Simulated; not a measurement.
# Optical response of a layer of GeSe, part 2 of 2

Aim: how much light one layer of GeSe absorbs, and at which energies.

DFT, PBE, plane-wave PAW, default files, scalar-relativistic, independent-particle optical response without local fields.

So far: The starting structure; Relaxation.

In doubt: the program warns that the response may not be converged on this k-mesh (step 5), which bears on dielectric and field responses.

## Step 3: Ground state and bands

The self-consistent density comes first; it also tells whether there is a gap, which decides the occupations and the need for a Drude term.

This step: DFT, PBE, plane-wave PAW, default files, scalar-relativistic, ground state.

The cell differs from the one that the last finished run ended in (c 29.368 → 17.600 Å).

Contents of input.yaml:

```yaml
crystal:
  lattice:
    - [4.2774054365, 0.0, 0.0]
    - [0.0, 3.974045809, 0.0]
    - [0.0, 0.0, 17.6]
  atoms:
    - { symbol: Se, position: [-0.0112734127, 0.0, 0.4260244538] }
    - { symbol: Se, position: [0.4887265873, 0.5, 0.5739755462] }
    - { symbol: Ge, position: [0.9022734127, 0.0, 0.5687436234] }
    - { symbol: Ge, position: [0.4022734127, 0.5, 0.4312563766] }
kpoints:
  mp_grid: { grid: [6, 7, 1] }
  band_path:
    path:
      - [0.0, 0.0, 0.0]
      - [-0.5, 0.0, 0.0]
      - [-0.5, -0.5, 0.0]
      - [0.0, -0.5, 0.0]
      - [0.0, 0.0, 0.0]
      - [-0.5, -0.5, 0.0]
    npoints: 12
scf:
  occupations: { method: fermi_dirac, width: 0.05 }
  n_extra_bands: 8
hamiltonian:
  xc: pbe
  pseudopotentials: { kind: paw }
output:
  forces: true
  stress: true
  populations: true
  write_bands: true
  write_density: true
  write_potential: true
  elf: true
  volumetric_format: npy
```

Started as:

```console
> dft run input.yaml --threads 4 --pin off --max-ram 8192MiB --backend cpu --events-out ev --progress --plain --runs-dir out
```

Numbers of over 12 decimals in the logs are rounded to 6 here.

Output:

```text
[...]
Crystal: 4 atoms, lattice volume = 299.175 Å³
Basis set: ecut = 420 eV, 5837 PW (Γ), exchange–correlation on 60×54×240 points (8 copies of the dense FFT grid, shifted against one another)
Bands: 38, of which v1, the nominal top of the filled ones, is band 30 counted from 1 (29 counted from 0)
Symmetry: 4 space group operations
[...]
k-points: 16 of 42 (time reversal used)
[...]
SCF iter   1: F=—  HF=-19528.940051 eV  |F-HF|=—  |Δ(HF+E_count)|=         —  Δρ=1.31e-3  dr2=2.09e-2  ethr=1.77e-3  ⟨swp⟩=7.6  Hψ=2562  notcnv=0  defer=3
[...]
SCF iter   7: F=-19528.934189 eV  HF=-19528.934189 eV  |F-HF|=4.84e-8  |Δ(HF+E_count)|=   6.52e-8  Δρ=2.22e-6  dr2=1.44e-8  ethr=1.67e-10  ⟨swp⟩=16.3  Hψ=4455  notcnv=0
SCF 1 converged in 7 iterations: F = -19528.934189 eV  dr2 = 1.44e-8
  Residual-converged pass: ⟨swp⟩=1.0  Hψ=672  notcnv=0  max |occ|·‖R‖ = 7.0e-9 eV (tolerance 1.0e-8 eV)  dr2=1.44e-8  dr2_onsite=1.67e-8  max |Δocc| = 4.9e-16
[...]
NSCF: frozen V_eff on 61 k-points
WARN: The input density's exchange-correlation potential varies sharply where the density is thin. Do not read a vacuum level from v_tot or v_xc, or from such a field of the output density. On a cell that repeats whose density bears no net charge and no dipole along the vacuum's axis use v_es (v_loc + v_h of the components); under efield.dipole_correction with no amplitude use v_es + v_field, which holds any external [...]
SCF converged after 7 iterations
Free energy (F): -19528.934189 eV
[...]
Internal energy: -19528.934189 eV  (E = F + TS)
E sigma→0 (E₀):  -19528.934189 eV
Entropy (-TS):   -0.000000 eV (-0.000 meV/atom)
Fermi energy:    0.009466 eV
[...]
--- Forces (eV/Å), atoms counted from 1 ---
  atom   1  Se     0.00015895     0.00000000     0.00015624
  atom   2  Se     0.00015895     0.00000000    -0.00015624
  atom   3  Ge    -0.00015122     0.00000000     0.00034879
  atom   4  Ge    -0.00015122     0.00000000    -0.00034879
  max |Σ_I F_I| component: 1.55e-5 eV/Å
--- Stress (GPa, compression-positive) ---
        0.005075       0.000000       0.000000
        0.000000      -0.000089       0.000000
        0.000000       0.000000       0.000311
  P = ⅓ Tr σ = 0.0018 GPa (0.018 kbar)
--- Band table (eV; the first three rows and the last of 16) ---
  k-point 0: bands = [... 26 lower, -3.7087, -2.3291, -2.3261, -1.2556, 1.1157, 2.2848, 2.9355, 3.5636, ... 4 higher]
  k-point 1: bands = [... 26 lower, -3.5504, -2.4694, -1.8672, -1.3181, 1.1490, 2.4997, 2.7955, 2.9097, ... 4 higher]
  k-point 2: bands = [... 26 lower, -3.1562, -2.3711, -1.5621, -1.2834, 1.2428, 1.3593, 1.8474, 2.5858, ... 4 higher]
  k-point 15: bands = [... 26 lower, -4.0309, -4.0309, -2.3112, -2.3112, 2.6678, 2.6678, 4.5473, 4.5473, ... 4 higher]
--- Löwdin populations: 4 sites ---
  site symbol       q [e]
     0     Se     16.1289
     1     Se     16.1289
     2     Ge     13.8030
     3     Ge     13.8030
  spilling = 0.002268 (of n_electrons = 60.000000)
```

It took 11 s on 4 threads of Arm Neoverse V2, shared host; peak memory 0.83 GiB.

Reading the cycles: dr2 is the Hartree energy of the density residual (eV), the measure of convergence; HF is the Harris–Foulkes estimate of the energy, which meets the free energy F at convergence.

Numbers from this step:

```
free energy                  : -19528.9342 eV
Fermi energy                 : 0.009466 eV
gap by band count            : 1.359 eV
electrons                    : 60
symmetry operations          : 4
gap on the path              : 1.186 eV
least direct gap on the path : 1.195 eV
```

There is a gap, 1.19 eV on the path, so no carriers' term is needed.

The electronic bands at the labelled points (eV, zero at the Fermi level; v1 is the highest filled band, c1 the lowest empty one):

```csv
point,v4,v3,v2,v1,c1,c2,c3,c4
Γ,-3.72,-2.34,-2.34,-1.26,1.11,2.27,2.93,3.55
halfway,-3.08,-2.19,-1.66,-1.19,1.31,1.56,2.26,2.50
X,-2.47,-2.47,-0.96,-0.96,1.07,1.07,1.78,1.78
halfway,-3.27,-3.27,-1.95,-1.95,2.40,2.40,3.00,3.00
S,-4.18,-4.18,-2.32,-2.32,2.66,2.66,4.59,4.59
halfway,-3.42,-3.42,-2.10,-2.10,2.24,2.24,2.84,2.84
Y,-2.65,-2.65,-1.35,-1.35,0.94,0.94,1.37,1.37
halfway,-3.27,-2.41,-1.50,-1.44,1.27,1.53,2.11,2.79
Γ,-3.72,-2.34,-2.34,-1.26,1.11,2.27,2.93,3.55
halfway,-3.43,-2.43,-1.89,-1.01,1.14,1.75,1.97,3.58
S,-4.18,-4.18,-2.32,-2.32,2.66,2.66,4.59,4.59
```

ELF in the ca plane at fractional y = 0.000, with atoms of Se and Ge within 0.2 Å of it. It is the smooth field of the valence electrons, not physical close to the nuclei.

Ten even steps from '0' (0.00) to '9' (0.85), each cell a mean:
```
00000000000013699954896300279841000000000000
00000000000002489998885310367520000000000000
00000000000000247888753333454200000000000000
00000000000000012343211223321000000000000000
00000000000000000000000111100000000000000000
00000000000000000011000000000000000000000000
00000000000000002344310000000000000000000000
00000000000000136788752134432000000000000000
00000000000001478977874456787410000000000000
00000000000012589833786432589831000000000000
```
Atoms in or near the plane, at fractional coordinates: Se at (0.43, 0.99), Ge at (0.57, 0.90).

Electrostatic potential energy in the ca plane at fractional y = 0.000, with atoms of Se and Ge within 0.2 Å of it. With pseudopotentials it is smooth inside the atoms' cores, unlike the true potential.

Values in eV, 6 rows by 16 columns, each cell a mean:
```
  4   4   4   4   4   2 -14 -13 -16 -22   0   4   4   4   4   4
  4   4   4   4   4   4  -3  -2  -8 -14   1   4   4   4   4   4
  4   4   4   4   4   4   3   3   2   1   3   4   4   4   4   4
  4   4   4   4   4   4   3   3   3   3   4   4   4   4   4   4
  4   4   4   4   4   3  -6  -4   1   1   4   4   4   4   4   4
  4   4   4   4   4   2 -14 -13 -10 -15   2   4   4   4   4   4
```
Atoms in or near the plane, at fractional coordinates: Se at (0.43, 0.99), Ge at (0.57, 0.90).

## Step 4: Spectrum

The spectrum is a sum over vertical transitions between filled and empty bands at the fixed density, so many empty bands are needed.

This step: DFT, PBE, plane-wave PAW, default files, scalar-relativistic, independent-particle optical response without local fields.

input.yaml, the sections that differ from step 3:

```yaml
kpoints:
  mp_grid: { grid: [6, 7, 1] }
scf:
  occupations: { method: fixed }
output:
  optics:
    e_range: [0, 15]
    de: 0.05
    sigma: 0.1
    nscf_kmesh: { grid: [12, 12, 1] }
    bands: { spectra_wanted_up_to: 15 }
# crystal, hamiltonian: as in step 3
```

Output:

```text
[...]
Crystal: 4 atoms, lattice volume = 299.175 Å³
Basis set: ecut = 420 eV, 5837 PW (Γ)
Bands: 36, of which v1, the nominal top of the filled ones, is band 30 counted from 1 (29 counted from 0)
Symmetry: 4 space group operations
[...]
k-points: 16 of 42 (time reversal used)
[...]
SCF iter   1: F=—  HF=-19528.939996 eV  |F-HF|=—  |Δ(HF+E_count)|=         —  Δρ=1.31e-3  dr2=2.15e-2  ethr=1.77e-3  ⟨swp⟩=4.9  Hψ=1923  notcnv=0  defer=59
[...]
SCF iter  10: F=-19528.934156 eV  HF=-19528.934156 eV  |F-HF|=6.18e-11  |Δ(HF+E_count)|=  9.46e-10  Δρ=3.02e-8  dr2=2.91e-12  ethr=1.00e-12  ⟨swp⟩=10.2  Hψ=2594  notcnv=0
SCF 1 converged in 10 iterations: F = -19528.934156 eV  dr2 = 2.91e-12
[...]
output.optics: what the bands over the 95 summed would add to eps1, eps2 and the energy-loss function is held between a lower and an upper bound (6 Lanczos steps). eps1, eps2 and their loss function (loss_summed_bands) are given on every row as the summed bands alone make them. Along an axis, on a row where the two bounds hold the loss function to about 1 % of the greater of itself and 0.5 % of |1/eps|, its cell (loss_completed) is given, with the completed eps1 and eps2 that it is formed of (a cell that is left empty reads nan in the table and null in the record). The two bounds hold it so along every axis on all 301 rows up to 15.000 eV. [rest of the remark cut]
SCF converged after 10 iterations
Free energy (F): -19528.934156 eV
[...]
Internal energy: -19528.934156 eV  (E = F + TS)
E sigma→0 (E₀):  -19528.934156 eV
Fermi energy:    -0.670054 eV
[...]
--- Band table (eV; the first three rows and the last of 16) ---
  k-point 0: bands = [... 26 lower, -3.7087, -2.3291, -2.3261, -1.2556, 1.1158, 2.2848, 2.9355, 3.5624, ... 2 higher]
  k-point 1: bands = [... 26 lower, -3.5504, -2.4693, -1.8672, -1.3181, 1.1491, 2.4997, 2.7955, 2.9097, ... 2 higher]
  k-point 2: bands = [... 26 lower, -3.1562, -2.3710, -1.5621, -1.2834, 1.2428, 1.3594, 1.8474, 2.5858, ... 2 higher]
  k-point 15: bands = [... 26 lower, -4.0309, -4.0309, -2.3112, -2.3112, 2.6678, 2.6678, 4.5473, 4.5473, ... 2 higher]
```

It took 1.7 min on 4 threads; peak memory 1.9 GiB.

Numbers from this step:

```
static polarisability along x                         : 9.231 Å
onset (0.5 % absorbance, or the direct gap if higher) : 1.195 eV
strongest absorbance peak                             : 2.267 eV
peak absorbance                                       : 26.77 %
least direct gap on the mesh                          : 1.195 eV
bands summed                                          : 95
spectra valid up to                                   : 20.46 eV
program's estimate of the k-sum error in Im epsilon   : 0.1 %
electrons in the f-sum                                : 21.12
```

The absorbance of the free sheet has structure finer than the step of the table below, so its rows give means over 0.5 eV, whole bins alone (the curve runs from 0 to 15 eV). Peaks (eV: height): E ∥ x 2.25: 26.6, 3.65: 17.2, 8.20: 11.4; E ∥ y 2.20: 28.1, 3.70: 15.6, 6.00: 11.2, 8.70: 9.91.

The absorbance of the free sheet by photon energy; means over each step:

```csv
photon energy (eV),E ∥ x (%),E ∥ y (%)
0.5,0,0
1.0,1.12,0.276
1.5,3.98,4.64
2.0,11.6,18.4
2.5,24.0,22.5
3.0,15.6,15.2
3.5,14.9,12.9
4.0,12.9,12.5
4.5,9.52,9.08
5.0,8.52,9.02
5.5,6.80,7.50
6.0,5.59,8.55
6.5,5.83,6.08
7.0,5.29,6.24
7.5,3.80,4.51
8.0,9.73,7.58
8.5,9.18,8.07
9.0,7.87,7.11
9.5,5.80,5.65
10.0,5.39,5.24
10.5,4.43,3.55
11.0,4.63,3.67
11.5,4.02,3.35
12.0,3.37,3.02
12.5,2.83,2.75
13.0,2.86,2.60
13.5,2.19,2.15
14.0,2.12,2.17
14.5,2.34,2.14
```

Table of Im polarisability per area by photon energy; read off at these points:

```csv
photon energy (eV),E ∥ x (Å),E ∥ y (Å)
0.50,0,0
1.00,0.139,0.0137
1.25,6.29,2.20
1.50,4.06,4.68
2.00,6.80,16.4
2.20,24.8,29.2
2.25,26.5,28.0
2.50,21.6,19.2
3.00,8.68,9.86
3.50,7.18,5.98
3.65,9.06,7.72
4.00,5.66,5.48
4.50,3.55,3.40
5.00,2.87,3.14
5.50,2.02,2.18
6.00,1.47,3.32
6.50,1.45,1.48
7.00,1.22,1.45
7.50,0.754,0.914
8.00,2.52,1.92
8.50,1.70,1.50
9.00,1.51,1.22
9.50,0.961,0.946
10.00,0.865,0.932
10.50,0.656,0.527
11.00,0.675,0.525
11.50,0.590,0.463
12.00,0.454,0.411
12.50,0.350,0.339
13.00,0.397,0.353
13.50,0.266,0.261
14.00,0.246,0.244
14.50,0.273,0.237
15.00,0.248,0.221
```

Table of Re polarisability per area by photon energy:

```csv
photon energy (eV),E ∥ x (Å),E ∥ y (Å)
0.0,9.23,9.87
0.5,9.74,10.4
1.0,12.9,12.7
1.5,10.7,16.4
2.0,19.7,19.3
2.5,1.06,-2.35
3.0,-3.46,-4.81
3.5,-1.29,-1.78
4.0,-4.34,-3.99
4.5,-3.62,-3.29
5.0,-2.61,-2.16
5.5,-2.74,-2.50
6.0,-1.80,-1.89
6.5,-1.47,-1.75
7.0,-1.44,-1.75
7.5,-0.688,-1.21
8.0,-0.293,-0.749
8.5,-1.06,-0.776
9.0,-1.79,-1.48
9.5,-1.25,-1.30
10.0,-1.37,-1.56
10.5,-1.05,-1.16
11.0,-1.06,-1.02
11.5,-1.09,-1.02
12.0,-0.934,-0.879
12.5,-0.874,-0.839
13.0,-0.832,-0.778
13.5,-0.712,-0.676
14.0,-0.628,-0.642
14.5,-0.612,-0.635
15.0,-0.555,-0.556
```

## Step 5: Static response with local fields

A static field by perturbation theory: the induced potential is included, and the Born charges come with it.

This step: DFT, PBE, plane-wave PAW, default files, scalar-relativistic, static field response by perturbation theory with local fields.

input.yaml, the sections that differ from step 4:

```yaml
crystal:
  lattice:
    - [4.2774054365, 0.0, 0.0]
    - [0.0, 3.974045809, 0.0]
    - [0.0, 0.0, 17.6]
  atoms:
    - { symbol: Se, position: [-0.0112734127, 0.0, 0.4260244538] }
    - { symbol: Se, position: [0.4887265873, 0.5, 0.5739755462] }
    - { symbol: Ge, position: [0.9022734127, 0.0, 0.5687436234] }
    - { symbol: Ge, position: [0.4022734127, 0.5, 0.4312563766] }
  periodic: [true, true, false]
dielectric: {}
# kpoints, scf, hamiltonian: as in step 4
# output: removed
```

Output:

```text
[...]
Warning: crystal.symmetry: narrowed to the stabiliser of the run's FFT grids — unitary ops 4 → 2. A dielectric: run reduces its k-points by its symmetry operations and, unless it solves one direction alone, fills in the field directions that it does not solve by them, which is exact only for operations that map its FFT grids onto themselves: under any other, a row that it fills in would bear another direction's share of the grids' error, or an atom's Born charges a like atom's. Excluded: 2 operations. The run can therefore solve more perturbations, solve them on more k-points, or both, and cost more. [rest of the remark cut]
[...]
Crystal: 4 atoms, lattice volume = 493.093 Å³
Basis set: ecut = 420 eV, 9639 PW (Γ), exchange–correlation on 60×54×400 points (8 copies of the dense FFT grid, shifted against one another)
Bands: 36, of which v1, the nominal top of the filled ones, is band 30 counted from 1 (29 counted from 0)
Symmetry: 4 space group operations
k-points: 22 of 42 (irreducible under 1 space group operation, time reversal used)
[...]
SCF iter   1: F=—  HF=-19528.942333 eV  |F-HF|=—  |Δ(HF+E_count)|=         —  Δρ=1.02e-3  dr2=2.21e-2  ethr=1.77e-3  ⟨swp⟩=6.4  Hψ=2901  notcnv=0  defer=87
[...]
SCF iter   9: F=-19528.934187 eV  HF=-19528.934187 eV  |F-HF|=8.80e-10  |Δ(HF+E_count)|=   1.33e-8  Δρ=1.39e-7  dr2=6.11e-11  ethr=1.00e-12  ⟨swp⟩=15.9  Hψ=4701  notcnv=0
SCF 1 converged in 9 iterations: F = -19528.934187 eV  dr2 = 6.11e-11
[...]
DFPT response loops at Γ: preconditioner auto → none (the input reference at scf.mixing.eps_inf says where Resta's filter doesn't serve); β = 0.50; Broyden in place of MSR1
── the response to a field inside a basis, on 14×16×1 k-points: an SCF that follows is theirs, and a resumed run solves both again ──
Bands: 31, of which v1, the nominal top of the filled ones, is band 30 counted from 1 (29 counted from 0)
k-points: 56 of 224 (irreducible under 2 space group operations, time reversal used)
[...]
Eigensolver: Dense (56 Hₖ)
SCF iter   1: F=—  HF=-19528.905281 eV  |F-HF|=—  |Δ(HF+E_count)|=         —  Δρ=9.58e-5  dr2=4.20e-5  ethr=1.00e-1
[...]
SCF iter   4: F=-19528.905289 eV  HF=-19528.905289 eV  |F-HF|=9.91e-8  |Δ(HF+E_count)|=   6.12e-7  Δρ=2.77e-6  dr2=3.01e-8  ethr=1.85e-9
SCF 1 converged in 4 iterations: F = -19528.905289 eV  dr2 = 3.01e-8
[...]
WARN: field response: inside a basis, on 14×16×1 points, no mesh in reach settles it: take ε∞, Z* and everything formed from them with what they may err, as stated (eps_inf_uncertainty, zstar_uncertainty_e), and compare with field_mesh: kpoints on a denser kpoints.mp_grid
SCF converged after 9 iterations
Free energy (F): -19528.934187 eV
[...]
Internal energy: -19528.934187 eV  (E = F + TS)
E sigma→0 (E₀):  -19528.934187 eV
Fermi energy:    -4.719916 eV
[...]
--- Band table (eV; the first three rows and the last of 22) ---
  k-point 0: bands = [... 26 lower, -7.7585, -6.3789, -6.3759, -5.3054, -2.9343, -1.7651 (-1.7651°), -1.1142 (-1.1142°), -0.4700 (-0.4700°), ... 2 higher]
  k-point 1: bands = [... 26 lower, -7.6003, -6.5192, -5.9171, -5.3679, -2.9010, -1.5502 (-1.5502°), -1.2544 (-1.2544°), -1.1402 (-1.1401°), ... 2 higher]
  k-point 2: bands = [... 26 lower, -7.2060, -6.4209, -5.6119, -5.3332, -2.8070, -2.6906, -2.2025, -1.4641, ... 2 higher]
  k-point 21: bands = [... 26 lower, -8.0808, -8.0808, -6.3610, -6.3610, -1.3821, -1.3821, 0.4974, 0.4974, ... 2 higher]
  ° read free of the cell's end (the report's vacuum.weakly_bound_levels)
--- Dielectric response (ions clamped): 3 representative field directions + reference, inside a basis on a mesh of 224 k-points (Σ response iterations 18) ---
  ε∞ (high-frequency dielectric tensor):
        4.714009     0.000000     0.000000
        0.000000     5.096442     0.000000
        0.000000     0.000000     1.175022
  α∞ (the layer's polarisability for a field applied outside it; Å, Gaussian; ε∞ is over the cell's 29.008 Å):
        8.573321     0.000000     0.000000
        0.000000     9.456118     0.000000
        0.000000     0.000000     0.404015
  Born effective charges Z* (e; rows j = field, columns β = displacement):
    site 0:
        -3.13076    0.00000    0.55330
         0.00000   -4.20083    0.00000
         0.03534   -0.00000   -0.17226
    site 1:
        -3.13076    0.00000   -0.55330
         0.00000   -4.20083   -0.00000
        -0.03534    0.00000   -0.17226
    site 2:
         3.13076    0.00000   -0.86724
        -0.00000    4.20083    0.00000
        -0.02127    0.00000    0.17226
    site 3:
         3.13076    0.00000    0.86724
        -0.00000    4.20083    0.00000
         0.02127    0.00000    0.17226
  Z* charge neutrality: 4.920e-3 e pre-enforcement
  solved inside a basis spanned on kpoints, on 14×16×1 k-points, which do not settle them: ε∞ is read to err by 4.5e-2, Z* by 4.3e-2 e (field_mesh: kpoints solves on kpoints); Z* is corrected for what the basis lacks
```

Run time: 2.2 min. Hardware: 4 threads; peak memory 2.5 GiB.

Numbers from this step:

```
static polarisability along x : 8.573 Å
```

Polarisability per area with local fields (Å):

```
8.57 0.00 0.00
0.00 9.46 0.00
0.00 0.00 0.40
```

Diagonal elements. Born, by row:

```csv
atom,Z*xx (e),Z*yy (e),Z*zz (e)
Se1,-3.131,-4.201,-0.172
Se2,-3.131,-4.201,-0.172
Ge3,3.131,4.201,0.172
Ge4,3.131,4.201,0.172
```

The principal values of the polarisability per area with local fields are 0.40, 8.57 and 9.46 Å.

## Step 6: What came out

| Item | Value |
| --- | --- |
| gap on the path | 1.19 eV |
| least direct gap on the path | 1.20 eV |
| static polarisability along x | 9.23 Å |
| onset (0.5 % absorbance, or the direct gap if higher) | 1.20 eV |
| strongest absorbance peak | 2.27 eV |
| peak absorbance | 26.8 % |
| static polarisability along x (static response with local fields) | 8.57 Å |

In words: At this level (PBE, independent particles) the GeSe sheet has a static in-plane polarisability of 9.23 Å (8.57 Å with local fields) and absorbs 26.6 % of green light at normal incidence (E ∥ x). The gap on the path, 1.19 eV, is indirect by a hair: the least direct gap lies 9 meV higher. Lines 0.1 eV wide carry a tail of absorption under the direct gap, past the threshold already at 1.05 eV. In the base run the highest peak of the absorbance is 26.8 % of normally incident light, at 2.27 eV (E ∥ x, up to 15 eV). With local fields and the functional's kernel the static response is 8.57 against 9.23 for independent particles (-7 %). In the base spectrum excitons and phonon-assisted transitions are missing, and so are local fields; PBE gaps are as a rule too small, which pulls the onset down and the polarisability up. In the base run ε includes the program's bounded estimate of what the bands above those summed add. In the base run the cell is 17.6 Å high, and the in-plane polarisability is (ε − 1) times that height over 4π; a run in another cell uses its own height. Besides steps told in other documents, this task had 2 steps that ran out of time; those not told in a step above aren't shown.

[Logs are printed without paths, hosts, clocks, repeated set-up lines and the standing remarks that a program may print on its own settings, such as how far it seeks lower states.]

[Hosts, paths, dates, database ids (printed as entryN), source tags and the programs' standing remarks are cut or masked in the printed files.]
